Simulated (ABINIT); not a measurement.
A series of runs on BN (R3m).

```xyz
2
Lattice="1.2511 0.7223 3.3729 -1.2511 0.7223 3.3729 0.0000 -1.4447 3.3729" Properties=species:S:1:pos:R:3 pbc="T T T"
B     0.0000    0.0000   10.1155
N     0.0000    0.0000    3.3672
```

The cell and positions are those that the Materials Project relaxed with its own functionals (PBE, PBE+U or r2SCAN), kept fixed. This is not the form that BN usually takes at ambient conditions.

One G0W0 run on LDA (6×6×6 mesh, 104 bands, screening to 244.9 eV, Godby-Needs plasmon pole) corrected all points of the mesh. The rows give the highest filled level at some of them and its correction, each set counted from its own valence top. Program: ABINIT 10.8.3.

```csv
k point,LDA level (eV),correction (eV)
"(-0.333, 0.500, 0.333)",-3.914,-0.547
"(0.500, 0.500, 0.167)",-3.22,-0.336
"(-0.167, 0.167, 0.000)",-2.305,-0.243
"(-0.167, 0.167, 0.167)",-1.846,-0.199
"(0.500, 0.500, 0.500)",-1.317,-0.366
"(-0.333, 0.167, 0.000)",-0.5618,-0.060
```

Question: Fit the values against the LDA level by a straight line and predict the withheld point, (0.500, 0.167, 0.000) (LDA level = -0.9405). How good is the prediction?

Least squares: the means are x = -2.194 and y = -0.292 eV; Σ(x − x̄)(y − ȳ) = 0.8241 and Σ(x − x̄)² = 7.578, so the slope is 0.1087.

correction: -0.053 +0.1087 x eV, with an r.m.s. residual of 0.089 eV. It predicts -0.156 eV; the run gave -0.102 eV, a miss of +0.054 eV, 11 % of the range of the series. The form holds roughly.

A rigid shift has slope zero. Here the highest filled band is stretched by 10.9 %, and over these points the correction spans 0.49 eV. The scatter about the line shows that the correction follows the character of each state, not its energy alone.

Limits: not at the basis limit.

Measured cost of this study's runs, whether or not they are used above (ABINIT, LDA, BN, 2 atoms, cutoff 36 Ha), all on 4 MPI ranks of Arm Neoverse V2, shared host:

| run | k-mesh | bands | screening cutoff | frequencies | wall time |
| --- | --- | --- | --- | --- | --- |
| SCF | 10×10×10 | – | – | – | 16 s |
| states at fixed density | 6×6×6 | 112 | – | – | 21 s |
| screening | 6×6×6 | 104 | 9 Ha | plasmon pole | 2 min |
| G0W0 self-energy | 6×6×6 | 104 | 9 Ha | plasmon pole | 15 min |

Each time is that of one step. Some steps read the files of earlier runs, which need not all be listed here.

[Paths, hosts, dates, memory and timing lines, banners, echoed tables and standing remarks are left out of the program output.]

[Logs are printed without paths, hosts, clocks, repeated set-up lines and the standing remarks that a program may print on its own settings, such as how far it seeks lower states.]

[Runs of the session that timed out or met a known fault of the program may be left out.]

[Hosts, paths, dates, database ids (printed as entryN), source tags and the programs' standing remarks are cut or masked in the printed files.]

[G0W0 gaps are taken among the corrected bands and points alone; a level outside them can change the order at an edge.]

[Where the unnamed code stands beside ABINIT at settings called matched, ABINIT's density can come from a denser mesh and the files from another edition; pairs whose starting gaps differed by over 0.03 eV were left out, so agreement reads better than it is.]
